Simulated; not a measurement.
In doubt: masses and optical values from hybrid runs of this build are listed as unsure, which bears on the screening that GW takes from such a start.

Rows from a G0W0 calculation on ZrO2 (P4_2/nmc) (G0W0 on PBE0, plane waves, PAW; 6×6×4 mesh, 398 empty bands, screening to 190 eV, hard PAW files), in eV. Spin-orbit coupling is left out.

| row | k | band | start | Σx | Σc at the solution | Vxc |
| --- | --- | --- | --- | --- | --- | --- |
| A | Γ | c2 | 16.724 | -10.418 | -4.709 | -15.271 |
| B | Γ | c1 | 16.215 | -10.183 | -5.062 | -15.441 |
| C | (-0.500, -0.500, -0.500) | c1 | 17.500 | -10.960 | -5.383 | -16.578 |
| D | (-0.500, -0.500, -0.500) | v1 | 9.781 | -26.275 | 3.719 | -22.760 |
| E | Γ | v1 | 9.690 | -25.776 | 3.749 | -22.200 |

**Question.** Work out each quasiparticle level and how far it moved.

The quasiparticle equation reads E = start + Σx + Σc(E) − Vxc.

| row | E (eV) | shift (eV) |
| --- | --- | --- |
| A | 16.868 | +0.144 |
| B | 16.411 | +0.196 |
| C | 17.735 | +0.235 |
| D | 9.985 | +0.204 |
| E | 9.863 | +0.173 |

Limits: not at the basis limit; no spin-orbit coupling.

Wall times in the study that this comes from, which may hold more runs than are used here (ZrO2, 6 atoms), all on 1 × NVIDIA H100 80GB HBM3 (shared by up to 3 runs) with 4 threads of AMD EPYC 7R13 (Zen 3), shared host:

| run | level | k-mesh | cutoff | empty bands | screening cutoff | frequencies | wall time |
| --- | --- | --- | --- | --- | --- | --- | --- |
| SCF and bands | PBE | 6×6×4 | 420 eV | – | – | – | 3.4 s |
| G0W0 | PBE | 6×6×4 | 930 eV | 175 | 110 eV | contour deformation | 40 s |
| G0W0 | PBE | 6×6×4 | 930 eV | 398 | 190 eV | contour deformation | 85 s |
| G0W0 | PBE | 6×6×4 | 930 eV | 674 | 270 eV | contour deformation | 2.5 min |
| G0W0 | PBE | 6×6×4 | 930 eV | 1126 | 380 eV | contour deformation | 6.4 min |
| G0W0 | PBE | 8×8×6 | 930 eV | 175 | 110 eV | contour deformation | 3.2 min |
| SCF and bands | HSE06 | 4×4×4 | 420 eV | – | – | – | 11 s |
| G0W0 | HSE06 | 6×6×4 | 930 eV | 398 | 190 eV | contour deformation | 3.6 min |
| SCF and bands | PBE, spin-orbit | 6×6×4 | 420 eV | – | – | – | 11 s |
| SCF and bands | HSE06, spin-orbit | 4×4×4 | 420 eV | – | – | – | 38 s |
| G0W0 | PBE0 | 6×6×4 | 930 eV | 398 | 190 eV | contour deformation | 3.2 min |

[Runs of the session that timed out or met a known fault of the program may be left out.]

[Cells called generated may have been cut or substituted from an entry of the Crystallography Open Database or the Materials Project.]

[Hosts, paths, dates, database ids (printed as entryN), source tags and the programs' standing remarks are cut or masked in the printed files.]
